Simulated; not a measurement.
# Li_Zn (0) in a 54-atom cell of ZnS (F-43m)

Wanted: the geometry of Li_Zn at charge 0 in ZnS (F-43m), and the states that it brings. We take a cell of 54 host atoms with 1 Zn taken out and 1 Li put in.

Calculated with an electronic-structure code; plane-wave PAW DFT, r2SCAN; relaxation and single points of a defect supercell.

### Step 1. Set-up

The cell holds 54 atoms: 26 Zn, 27 S and 1 Li. Its edges and angles: a = 11.435 Å, b = 11.435 Å, c = 11.435 Å, α = 60.0°, β = 60.0°, γ = 60.0°. It derives from ZnS (space group F-43m). Nearest the centre at fractional (0.667, 0.333, 0.667): Li47 at 0.00 Å, S22 at 2.33 Å, S40 at 2.33 Å, S24 at 2.33 Å, S28 at 2.33 Å, Zn11 at 3.81 Å, Zn51 at 3.81 Å, Zn43 at 3.81 Å.

The host's dielectric constants go in as inputs: 6.09 for the electrons alone, 9.21 with the ions, computed on the host (DFPT, PBEsol, on the r2SCAN cell), and a cell off the functional's own equilibrium shifts the ionic part.

The cell's shortest repeat is 11.4 Å.

Spin is on, and the cell's moment is fixed at 1 μB.

### Step 2. Relaxation, r2SCAN

Random displacements of about 0.05 Å break the site symmetry at the start, so that the relaxation can reach a distorted minimum if there is one. Forces are taken at one point at (¼, ¼, ¼). The electron count is odd, so at least one spin is unpaired; this run locks the moment at 1 μB.

q0_M1.relax/input.yaml reads:

```yaml
crystal:
  lattice:
    - [0.0, 8.08548368, 8.08548368]
    - [8.08548368, 0.0, 8.08548368]
    - [8.08548368, 8.08548368, 0.0]
  atoms:
    - { symbol: Zn, position: [0.0, 0.0, 0.0] }
    - { symbol: S, position: [0.25, 0.25, 0.25] }
    - { symbol: Zn, position: [0.0, 0.0, 0.33333333] }
    - { symbol: S, position: [0.25, 0.25, 0.58333333] }
    - { symbol: Zn, position: [0.0, 0.0, 0.66666667] }
    - { symbol: S, position: [0.25, 0.25, 0.91666667] }
    - { symbol: Zn, position: [0.0, 0.33333333, 0.0] }
    - { symbol: S, position: [0.25, 0.58333333, 0.25] }
    - { symbol: Zn, position: [0.0, 0.33333333, 0.33333333] }
    - { symbol: S, position: [0.25, 0.58333333, 0.58333333] }
    - { symbol: Zn, position: [0.0, 0.33333333, 0.66666667] }
    - { symbol: S, position: [0.25, 0.58333333, 0.91666667] }
    - { symbol: Zn, position: [0.0, 0.66666667, 0.0] }
    - { symbol: S, position: [0.25, 0.91666667, 0.25] }
    - { symbol: Zn, position: [0.0, 0.66666667, 0.33333333] }
    - { symbol: S, position: [0.25, 0.91666667, 0.58333333] }
    - { symbol: Zn, position: [0.0, 0.66666667, 0.66666667] }
    - { symbol: S, position: [0.25, 0.91666667, 0.91666667] }
    - { symbol: Zn, position: [0.33333333, 0.0, 0.0] }
    - { symbol: S, position: [0.58333333, 0.25, 0.25] }
    - { symbol: Zn, position: [0.33333333, 0.0, 0.33333333] }
    - { symbol: S, position: [0.58333333, 0.25, 0.58333333] }
    - { symbol: Zn, position: [0.33333333, 0.0, 0.66666667] }
    - { symbol: S, position: [0.58333333, 0.25, 0.91666667] }
    - { symbol: Zn, position: [0.33333333, 0.33333333, 0.0] }
    - { symbol: S, position: [0.58333333, 0.58333333, 0.25] }
    - { symbol: Zn, position: [0.33333333, 0.33333333, 0.33333333] }
    - { symbol: S, position: [0.58333333, 0.58333333, 0.58333333] }
    - { symbol: Zn, position: [0.33333333, 0.33333333, 0.66666667] }
    - { symbol: S, position: [0.58333333, 0.58333333, 0.91666667] }
    - { symbol: Zn, position: [0.33333333, 0.66666667, 0.0] }
    - { symbol: S, position: [0.58333333, 0.91666667, 0.25] }
    - { symbol: Zn, position: [0.33333333, 0.66666667, 0.33333333] }
    - { symbol: S, position: [0.58333333, 0.91666667, 0.58333333] }
    - { symbol: Zn, position: [0.33333333, 0.66666667, 0.66666667] }
    - { symbol: S, position: [0.58333333, 0.91666667, 0.91666667] }
    - { symbol: Zn, position: [0.66666667, 0.0, 0.0] }
    - { symbol: S, position: [0.91666667, 0.25, 0.25] }
    - { symbol: Zn, position: [0.66666667, 0.0, 0.33333333] }
    - { symbol: S, position: [0.91666667, 0.25, 0.58333333] }
    - { symbol: Zn, position: [0.66666667, 0.0, 0.66666667] }
    - { symbol: S, position: [0.91666667, 0.25, 0.91666667] }
    - { symbol: Zn, position: [0.66666667, 0.33333333, 0.0] }
    - { symbol: S, position: [0.91666667, 0.58333333, 0.25] }
    - { symbol: Zn, position: [0.66666667, 0.33333333, 0.33333333] }
    - { symbol: S, position: [0.91666667, 0.58333333, 0.58333333] }
    - { symbol: Li, position: [0.66666667, 0.33333333, 0.66666667] }
    - { symbol: S, position: [0.91666667, 0.58333333, 0.91666667] }
    - { symbol: Zn, position: [0.66666667, 0.66666667, 0.0] }
    - { symbol: S, position: [0.91666667, 0.91666667, 0.25] }
    - { symbol: Zn, position: [0.66666667, 0.66666667, 0.33333333] }
    - { symbol: S, position: [0.91666667, 0.91666667, 0.58333333] }
    - { symbol: Zn, position: [0.66666667, 0.66666667, 0.66666667] }
    - { symbol: S, position: [0.91666667, 0.91666667, 0.91666667] }
  host:
    repeats: [3, 3, 3]
    atoms:
      - { symbol: Zn, position: [0.0, 0.0, 0.0] }
      - { symbol: S, position: [0.75, 0.75, 0.75] }
basis:
  ecutwfc: 500
  xc_grid: 2
hamiltonian:
  xc: r2scan
  pseudopotentials: { kind: paw, paw: { folder: soft_1 } }
kpoints:
  mp_grid: { grid: [1, 1, 1], shift: [0.25, 0.25, 0.25] }
magnetization:
  spin_polarized: true
  initial_magnetization: 1
  spin_locking: { lock_magnetization: hard }
scf:
  occupations: { method: fixed }
  max_iter: 60
output:
  forces: true
  charged_corrections:
    epsilon: 6.09
    static_epsilon: 9.21
    defect_position: [0.666667, 0.333333, 0.666667]
relax:
  f_tol: 0.02
  max_steps: 80
  random_displacement: { amplitude: 0.05, seed: 5759 }
checkpoint:
  write: "../q0_M1.relax.run"
  compress: false
  write_wavefunctions: true
  write_every: 100000
```

The run is started by

```console
$ dft run input.yaml --threads 4 --pin off --max-ram 15073MiB --backend cpu --events-out ev --progress --plain --runs-dir out
```

Numbers of over 12 decimals in the logs are rounded to 6 here.

Log:

```text
[... repeated set-up lines and file paths are left out, and long positions are rounded to six places ...]
Warning: This run holds its total moment fixed (magnetization.spin_locking.lock_magnetization: hard) and mixes its density by anderson or broyden (scf.mixing.algorithm, typed or taken by auto). [...]
Engine: dft, aarch64-unknown-linux-gnu
Pseudopotentials: kind: paw
Pseudopotential: Zn, paw, valence charge 12, recommended cutoff 500 eV (meta_gga), soft_1/Zn.paw
Pseudopotential: S, paw, valence charge 6, recommended cutoff 500 eV (meta_gga), soft_1/S.paw
Pseudopotential: Li, paw, valence charge 3, recommended cutoff 500 eV (meta_gga), soft_1/Li.paw
Functional definition: r2SCAN
  parameter k0 = 0.174
  parameter k1 = 0.065
  parameter a1 = 4.9479
  exchange = r2scan_x(k0 = k0, k1 = k1, a1 = a1)
  correlation = r2scan_c
Crystal: 54 atoms, lattice volume = 1057.178 Å³
Basis set: ecut = 500 eV, 26813 PW (Γ), exchange–correlation on 180×180×180 points (8 copies of the dense FFT grid, shifted against one another)
Bands: 293, of which v1, the nominal top of the filled ones, is band 239 counted from 1 (238 counted from 0)
Symmetry: 1 space group operations
k-points: 1
Non-local potential: Zn, projectors of the file, l = 0: 2, l = 1: 2, l = 2: 3, l = 3: 1
Non-local potential: S, projectors of the file, l = 0: 2, l = 1: 2, l = 2: 1
Non-local potential: Li, projectors of the file, l = 0: 3, l = 1: 2, l = 2: 1
PAW form: soft (Blöchl's): semilocal exchange-correlation on the pseudo side does not see the compensation charge
PAW frozen core: Zn, regenerated for the run's functional (the file was generated under x = pbe(κ = 0.804, μ = 0.219515), c = pbe(β = 0.066725))
PAW frozen core: S, regenerated for the run's functional (the file was generated under x = pbe(κ = 0.804, μ = 0.219515), c = pbe(β = 0.066725))
PAW one-centre angular grid: Zn, 590 points (default); XC on 160 Gauss nodes
PAW one-centre angular grid: S, 302 points (default); XC on 160 Gauss nodes
PAW one-centre angular grid: Li, 302 points (default); XC on 295 of its mesh's 2161 points in the sphere
Initial density: superposition of atomic densities (chi_scale 0.1, normalization cell, long waves kept (reshape's long-wave potential 0.06 eV rms))
Starting moments: Σ|m| = 1 μB on 54 of 54 sites
Initial wavefunctions: pseudopotential atomic-orbital guess
Functional: x = r2scan, c = r2scan; τ floored in thin density (d = 2e-4 eV/Å³)
SCF iter   1: F=—  HF=-111180.999283 eV  |F-HF|=—  |Δ(HF+E_count)|=         —  Δρ=2.76e-2 (↑2.64e-2 ↓2.76e-2)  dr2=1.82e1  dr2_τ=1.04e-1  dr2_m=1.64e-2  M=1.000 μB ∫|m|=1.027 μB  β_m=1.20  ethr=3.10e-3  ⟨swp⟩=5.0  Hψ=2154  notcnv=0  defer=92
preconditioner: auto → Resta (q_TF=auto, 2.389 Å⁻¹)  ε∞=5.4  [insulator: Δε(μ)=0.014 eV  Ē_g=11.932 eV  n_scr=258 (ndim 8)  ℏωp=24.9 eV  f_vac=0.000  ε∞_Penn≈5.4]
spin=Collinear: Resta preconditioning applied to the charge; magnetization (m = ρ↑ − ρ↓) channel mixes plain (no charge-response kernel on spin).
SCF iter   2: F=—  HF=-111179.227728 eV  |F-HF|=—  |Δ(HF+E_count)|=    1.77e0  Δρ=1.57e-2 (↑1.57e-2 ↓1.54e-2)  dr2=7.29e0  dr2_τ=1.23e-2  dr2_m=8.77e-4  M=1.000 μB ∫|m|=1.168 μB  β_m=1.20  ethr=3.10e-3  ⟨swp⟩=3.0  Hψ=982  notcnv=0  defer=101  κ⁻¹=1.0e0(r=1)
SCF iter   3: F=—  HF=-111178.931767 eV  |F-HF|=—  |Δ(HF+E_count)|=   2.96e-1  Δρ=5.73e-3 (↑5.63e-3 ↓5.73e-3)  dr2=1.35e0  dr2_τ=3.17e-3  dr2_m=2.01e-3  M=1.000 μB ∫|m|=1.219 μB  β_m=1.20  ethr=1.53e-3  ⟨swp⟩=3.0  Hψ=925  notcnv=0  defer=105  κ⁻¹=3.7e-2(r=2)
SCF iter   4: F=—  HF=-111178.894981 eV  |F-HF|=—  |Δ(HF+E_count)|=   3.68e-2  Δρ=2.33e-3 (↑1.98e-3 ↓2.33e-3)  dr2=1.80e-1  dr2_τ=7.44e-4  dr2_m=1.73e-3  M=1.000 μB ∫|m|=1.194 μB  β_m=1.20  ethr=2.84e-4  ⟨swp⟩=3.5  Hψ=1125  notcnv=0  defer=105  κ⁻¹=8.6e-3(r=3)
SCF iter   5: F=—  HF=-111178.929404 eV  |F-HF|=—  |Δ(HF+E_count)|=   3.44e-2  Δρ=1.50e-3 (↑1.50e-3 ↓1.31e-3)  dr2=6.45e-2  dr2_τ=2.41e-4  dr2_m=4.22e-4  M=1.000 μB ∫|m|=1.192 μB  β_m=1.20  ethr=3.78e-5  ⟨swp⟩=2.0  Hψ=493  notcnv=0  defer=105  κ⁻¹=4.5e-3(r=4)
SCF iter   6: F=—  HF=-111178.938754 eV  |F-HF|=—  |Δ(HF+E_count)|=   9.35e-3  Δρ=7.37e-4 (↑6.00e-4 ↓7.37e-4)  dr2=1.66e-2  dr2_τ=6.14e-5  dr2_m=1.48e-4  M=1.000 μB ∫|m|=1.192 μB  β_m=1.20  ethr=1.35e-5  ⟨swp⟩=2.5  Hψ=947  notcnv=0  defer=105  κ⁻¹=4.3e-4(r=5)
SCF iter   7: F=—  HF=-111178.938144 eV  |F-HF|=—  |Δ(HF+E_count)|=   6.10e-4  Δρ=5.00e-4 (↑5.00e-4 ↓4.63e-4)  dr2=6.75e-3  dr2_τ=2.54e-5  dr2_m=2.42e-5  M=1.000 μB ∫|m|=1.193 μB  β_m=1.20  ethr=3.47e-6  ⟨swp⟩=1.5  Hψ=704  notcnv=0  defer=105  κ⁻¹=2.9e-4(r=6)
SCF iter   8: F=—  HF=-111178.938758 eV  |F-HF|=—  |Δ(HF+E_count)|=   6.13e-4  Δρ=2.18e-4 (↑1.49e-4 ↓2.18e-4)  dr2=1.27e-3  dr2_τ=8.94e-6  dr2_m=5.35e-5  M=1.000 μB ∫|m|=1.196 μB  β_m=1.20  ethr=1.42e-6  ⟨swp⟩=2.0  Hψ=1067  notcnv=0  defer=105  κ⁻¹=2.8e-5(r=7)
SCF iter   9: F=—  HF=-111178.939078 eV  |F-HF|=—  |Δ(HF+E_count)|=   3.21e-4  Δρ=1.73e-4 (↑1.30e-4 ↓1.73e-4)  dr2=7.38e-4  dr2_τ=2.33e-6  dr2_m=1.25e-5  M=1.000 μB ∫|m|=1.195 μB  β_m=1.20  ethr=2.67e-7  ⟨swp⟩=2.0  Hψ=918  notcnv=0  defer=105  κ⁻¹=9.4e-6(r=8)
SCF iter  10: F=—  HF=-111178.939444 eV  |F-HF|=—  |Δ(HF+E_count)|=   3.65e-4  Δρ=1.54e-4 (↑9.68e-5 ↓1.54e-4)  dr2=5.96e-4  dr2_τ=8.77e-7  dr2_m=1.23e-5  M=1.000 μB ∫|m|=1.195 μB  β_m=1.20  ethr=1.55e-7  ⟨swp⟩=2.0  Hψ=941  notcnv=0  defer=105  κ⁻¹=2.1e-6(r=8)
SCF iter  11: F=—  HF=-111178.939430 eV  |F-HF|=—  |Δ(HF+E_count)|=   1.36e-5  Δρ=1.30e-4 (↑8.90e-5 ↓1.30e-4)  dr2=4.76e-4  dr2_τ=5.55e-7  dr2_m=5.70e-6  M=1.000 μB ∫|m|=1.195 μB  β_m=1.20  ethr=1.25e-7  ⟨swp⟩=2.0  Hψ=729  notcnv=0  defer=105  κ⁻¹=7.0e-6(r=8)
SCF iter  12: F=—  HF=-111178.939156 eV  |F-HF|=—  |Δ(HF+E_count)|=   2.74e-4  Δρ=8.37e-5 (↑6.68e-5 ↓8.37e-5)  dr2=9.27e-5  dr2_τ=1.09e-6  dr2_m=2.88e-5  M=1.000 μB ∫|m|=1.196 μB  β_m=1.20  ethr=9.99e-8  ⟨swp⟩=2.5  Hψ=1181  notcnv=0  defer=105  κ⁻¹=5.9e-5(r=8)
SCF iter  13: F=—  HF=-111178.939331 eV  |F-HF|=—  |Δ(HF+E_count)|=   1.75e-4  Δρ=1.15e-4 (↑1.87e-5 ↓1.15e-4)  dr2=1.28e-4  dr2_τ=9.49e-7  dr2_m=3.73e-5  M=1.000 μB ∫|m|=1.195 μB  β_m=1.20  ethr=1.94e-8  ⟨swp⟩=3.0  Hψ=1186  notcnv=0  defer=105  κ⁻¹=9.0e-5(r=8)
SCF iter  14: F=—  HF=-111178.939371 eV  |F-HF|=—  |Δ(HF+E_count)|=   4.02e-5  Δρ=1.15e-4 (↑1.53e-5 ↓1.15e-4)  dr2=1.38e-4  dr2_τ=8.51e-7  dr2_m=3.45e-5  M=1.000 μB ∫|m|=1.195 μB  β_m=1.20  ethr=1.94e-8  ⟨swp⟩=2.0  Hψ=941  notcnv=0  defer=105  κ⁻¹=8.1e-5(r=8)
[...]
SCF iter   2: F=—  HF=-111179.493713 eV  |F-HF|=—  |Δ(HF+E_count)|=   3.93e-6  Δρ=5.36e-6 (↑5.17e-6 ↓5.36e-6)  dr2=6.16e-7  dr2_τ=3.32e-9  dr2_m=4.59e-9  M=1.000 μB ∫|m|=1.202 μB  β_m=1.20  ethr=2.98e-10  ⟨swp⟩=2.0  Hψ=1115  notcnv=0  defer=99  κ⁻¹=1.0e0(r=1)
SCF iter   3: F=—  HF=-111179.493713 eV  |F-HF|=—  |Δ(HF+E_count)|=   7.52e-8  Δρ=4.12e-6 (↑3.52e-6 ↓4.12e-6)  dr2=3.47e-7  dr2_τ=1.39e-9  dr2_m=5.53e-9  M=1.000 μB ∫|m|=1.202 μB  β_m=1.20  ethr=1.29e-10  ⟨swp⟩=2.0  Hψ=492  notcnv=0  defer=99  κ⁻¹=4.9e-2(r=2)
SCF iter   4: F=—  HF=-111179.493713 eV  |F-HF|=—  |Δ(HF+E_count)|=   7.31e-8  Δρ=3.20e-6 (↑1.97e-6 ↓3.20e-6)  dr2=2.28e-7  dr2_τ=3.94e-10  dr2_m=5.75e-9  M=1.000 μB ∫|m|=1.202 μB  β_m=1.20  ethr=7.28e-11  ⟨swp⟩=2.0  Hψ=967  notcnv=0  defer=98  κ⁻¹=1.5e-3(r=3)
SCF iter   5: F=—  HF=-111179.493713 eV  |F-HF|=—  |Δ(HF+E_count)|=   3.58e-8  Δρ=2.17e-6 (↑1.88e-6 ↓2.17e-6)  dr2=1.51e-7  dr2_τ=4.09e-10  dr2_m=7.68e-10  M=1.000 μB ∫|m|=1.202 μB  β_m=1.20  ethr=4.78e-11  ⟨swp⟩=2.0  Hψ=965  notcnv=0  defer=98  κ⁻¹=1.1e-3(r=4)
SCF iter   6: F=—  HF=-111179.493713 eV  |F-HF|=—  |Δ(HF+E_count)|=   6.83e-8  Δρ=1.42e-6 (↑1.42e-6 ↓8.02e-7)  dr2=4.60e-8  dr2_τ=2.31e-10  dr2_m=5.04e-9  M=1.000 μB ∫|m|=1.202 μB  β_m=1.20  ethr=2.10e-11  ⟨swp⟩=2.0  Hψ=2008  notcnv=0  κ⁻¹=1.0e-3(r=5)
SCF iter   7: F=—  HF=-111179.493713 eV  |F-HF|=—  |Δ(HF+E_count)|=   6.05e-8  Δρ=1.95e-6 (↑3.15e-7 ↓1.95e-6)  dr2=3.44e-8  dr2_τ=2.46e-10  dr2_m=9.93e-9  M=1.000 μB ∫|m|=1.202 μB  β_m=1.20  ethr=9.64e-12  ⟨swp⟩=4.0  Hψ=1700  notcnv=0  κ⁻¹=7.0e-4(r=6)
SCF iter   8: F=—  HF=-111179.493713 eV  |F-HF|=—  |Δ(HF+E_count)|=   1.27e-8  Δρ=1.62e-6 (↑2.55e-7 ↓1.62e-6)  dr2=2.47e-8  dr2_τ=1.51e-10  dr2_m=6.66e-9  M=1.000 μB ∫|m|=1.202 μB  β_m=1.20  ethr=7.22e-12  ⟨swp⟩=3.0  Hψ=1546  notcnv=0  κ⁻¹=2.5e-4(r=7)
SCF iter   9: F=—  HF=-111179.493713 eV  |F-HF|=—  |Δ(HF+E_count)|=   2.08e-8  Δρ=6.74e-7 (↑2.06e-7 ↓6.74e-7)  dr2=6.68e-9  dr2_τ=3.42e-11  dr2_m=9.18e-10  M=1.000 μB ∫|m|=1.202 μB  β_m=1.20  ethr=5.19e-12  ⟨swp⟩=4.0  Hψ=1775  notcnv=0  κ⁻¹=9.2e-5(r=8)
SCF iter  10: F=-111179.493713 eV  HF=-111179.493713 eV  |F-HF|=8.29e-10  |Δ(HF+E_count)|=   1.51e-9  Δρ=3.25e-7 (↑1.64e-7 ↓3.25e-7)  dr2=2.64e-9  dr2_τ=7.41e-12  dr2_m=1.55e-10  M=1.000 μB ∫|m|=1.202 μB  ethr=1.40e-12  ⟨swp⟩=3.0  Hψ=1546  notcnv=0
SCF 8 converged in 10 iterations: F = -111179.493713 eV  dr2 = 2.64e-9
relax step   8: F+E_penalty+E_count = -111179.49371348 eV  Δ(F+E_penalty+E_count) = -3.080e-6 eV  max|allowed force component| = 4.001e-4 eV/Å  Δτ_max = 0.0005 Å  (10 SCF iters, accepted)
NSCF: frozen V_eff on 1 k-points
the band table was solved once a step of the walk had ended and its energy, with any forces and stress, was formed, with the checks that follow a solve (2628 applications of the Hamiltonian). They found nothing against the state; [...]
iter 1 solved again at ethr=1.00e-12 eV; its pass at ethr=3.10e-3 eV (dr2=2.58e-9 eV) is discarded
SCF iter   1: F=—  HF=-111179.493713 eV  |F-HF|=—  |Δ(HF+E_count)|=         —  Δρ=3.25e-7 (↑1.64e-7 ↓3.25e-7)  dr2=2.64e-9  dr2_τ=7.38e-12  dr2_m=1.58e-10  M=1.000 μB ∫|m|=1.202 μB  β_m=1.20  ethr=1.00e-12  ⟨swp⟩=2.0  Hψ=2099  notcnv=0
SCF iter   2: F=-111179.493713 eV  HF=-111179.493713 eV  |F-HF|=1.22e-9  |Δ(HF+E_count)|=  4.07e-10  Δρ=3.92e-7 (↑1.60e-7 ↓3.92e-7)  dr2=3.11e-9  dr2_τ=6.29e-12  dr2_m=1.82e-10  M=1.000 μB ∫|m|=1.202 μB  ethr=1.00e-12  ⟨swp⟩=2.0  Hψ=1070  notcnv=0
SCF 9 converged in 2 iterations: F = -111179.493713 eV  dr2 = 3.11e-9
NSCF: frozen V_eff on 1 k-points
the band table was solved once a step of the walk had ended and its energy, with any forces and stress, was formed, with the checks that follow a solve (1770 applications of the Hamiltonian). They found nothing against the state; [...]
SCF converged after 2 iterations
Stability not checked: this state was not tested for a lower state beside it, because the mixer in use, unlike msr1, does not test its closes by its own steps (another_mixer; see scf.mixing.algorithm and scf.lower_state_search)
Magnetization: 1.0000 μB (239.0000 up, 238.0000 down)
Absolute magnetization: 1.2069 μB (∫|ρ↑−ρ↓|, with the PAW one-centre terms)
Spin contamination: 0.0008 ħ² per cell (⟨S²⟩ above its minimum at these occupations)
Per-site moments (μB) at R_I (Å): [(0.00296285, 0.959148), (0.037613, 0.959504), (0.00303573, 0.961455), [... 51 left out ...]
Free energy (F): -111179.493713 eV
Harris-Foulkes:  -111179.493713 eV  (|F-HF|=1.22e-9)
Internal energy: -111179.493713 eV  (E = F + TS)
E sigma→0 (E₀):  -111179.493713 eV
Fermi energy:    5.431300 (↑ 5.412994, ↓ 5.431300) eV
--- Per-component energies (eV) ---
  E_band       = -185.807735
  E_kinetic    = 6677.238409
  E_local      = -59915.426509  (includes V_loc(G=0)·N_el)
  E_nonlocal   = 22392.689271
  E_hartree    = 22934.599235
  E_xc         = -4096.521958
  E_vxc        = -3755.420476  (∫ρ·V_xc dr)
  E_paw        = -66508.380390  (= ΣΔE_a)
  E_vpaw       = -11636.461890  (= ΣTr[D̂ρ^β])
  E_aug_tail   = 0.001913  (compensation charges beyond the density's cutoff)
  E_vtau       = 182.373205  (kinetic-family band-sum trace: ∫τ·v_τ [+ j·A + Jᵃ·Aᵃ] dr)
  E_ewald      = -32655.981946
  E_core_change = -7.711740  (= ΣΔE_core)
  E_smearing   = -0.000000  (= −TS)
  E_closure    = 0.000000  (closes the sum)
  Σ components = -111179.493713   (vs F -111179.493713, Δ=0.00e0)
--- Forces (eV/Å), atoms counted from 1 ---
  atom   1  Zn    -0.00009212    -0.00000591     0.00004485
  atom   2  S      0.00007559     0.00001827    -0.00012927
  [... 8 atoms left out ...]
  atom  11  Zn    -0.00025642    -0.00000925     0.00000230
  [... 10 atoms left out ...]
  atom  22  S      0.00010746    -0.00009411    -0.00009008
  [... 1 atom left out ...]
  atom  24  S      0.00010836    -0.00000244    -0.00012148
  atom  25  Zn    -0.00007825    -0.00001812     0.00000285
  [... 2 atoms left out ...]
  atom  28  S      0.00017111    -0.00022310    -0.00001283
  [... 6 atoms left out ...]
  atom  35  Zn    -0.00020300     0.00004740     0.00022468
  [... 4 atoms left out ...]
  atom  40  S      0.00014971    -0.00013875    -0.00020357
  [... 2 atoms left out ...]
  atom  43  Zn    -0.00003641     0.00005416     0.00009059
  [... 3 atoms left out ...]
  atom  47  Li    -0.00032887     0.00014785     0.00010702
  [... 5 atoms left out ...]
  atom  53  Zn    -0.00014744     0.00000998    -0.00000143
  [... 1 atom left out ...]
  max |Σ_I F_I| component: 1.01e-3 eV/Å
--- Band table (eV) ---
  k-point 0 ↑: bands = ["-39.7394", "-8.2163", "-7.8389", "-7.6485", [... 285 left out ...] "12.7699", "12.7736", "12.8707", "12.8796"]
  k-point 0 ↓: bands = ["-39.7395", "-8.1833", "-7.8028", "-7.6111", [... 285 left out ...] "12.7781", "12.7844", "12.8880", "12.8920"]
--- Relaxed structure (8 steps of the walk, 8 accepted, 0 SCFs on fresh bases) ---
  F+E_penalty+E_count = -111179.49371348 eV   max|allowed force component| = 4.001e-4 eV/Å
  atoms:
    - { symbol: Zn, position: [-0.001270, -0.000384, 0.000281] }
    - { symbol: S, position: [0.249314, 0.249720, 0.251174] }
    [... 8 atoms left out ...]
    - { symbol: Zn, position: [-0.000538, 0.331003, 0.665604] }
    [... 10 atoms left out ...]
    - { symbol: S, position: [0.582864, 0.249087, 0.584904] }
    [... 1 atom left out ...]
    - { symbol: S, position: [0.580931, 0.247339, 0.923098] }
    - { symbol: Zn, position: [0.335100, 0.331651, -6.60715398190237e-5] }
    [... 2 atoms left out ...]
    - { symbol: S, position: [0.581512, 0.586213, 0.583428] }
    [... 6 atoms left out ...]
    - { symbol: Zn, position: [0.335993, 0.666292, 0.664979] }
    [... 4 atoms left out ...]
    - { symbol: S, position: [0.920609, 0.247577, 0.583093] }
    [... 2 atoms left out ...]
    - { symbol: Zn, position: [0.664170, 0.331055, 0.001018] }
    [... 3 atoms left out ...]
    - { symbol: Li, position: [0.666879, 0.334693, 0.667270] }
    [... 5 atoms left out ...]
    - { symbol: Zn, position: [0.664024, 0.666297, 0.665516] }
    [... 1 atom left out ...]
```

Run time: 10 min. Hardware: 4 threads of Arm Neoverse V2, shared host; peak memory 4.9 GiB.

(Continued in part 2 of 3.)

[Logs are printed without paths, hosts, clocks, repeated set-up lines and the standing remarks that a program may print on its own settings, such as how far it seeks lower states.]

[Hosts, paths, dates, database ids (printed as entryN), source tags and the programs' standing remarks are cut or masked in the printed files.]

[A defect's name tells the site on which it was built; relaxed atoms can leave that site.]

[For some hosts the program warned that the k-mesh of the response run may be too coarse for force constants and the static dielectric constant; such warnings are not shown here.]
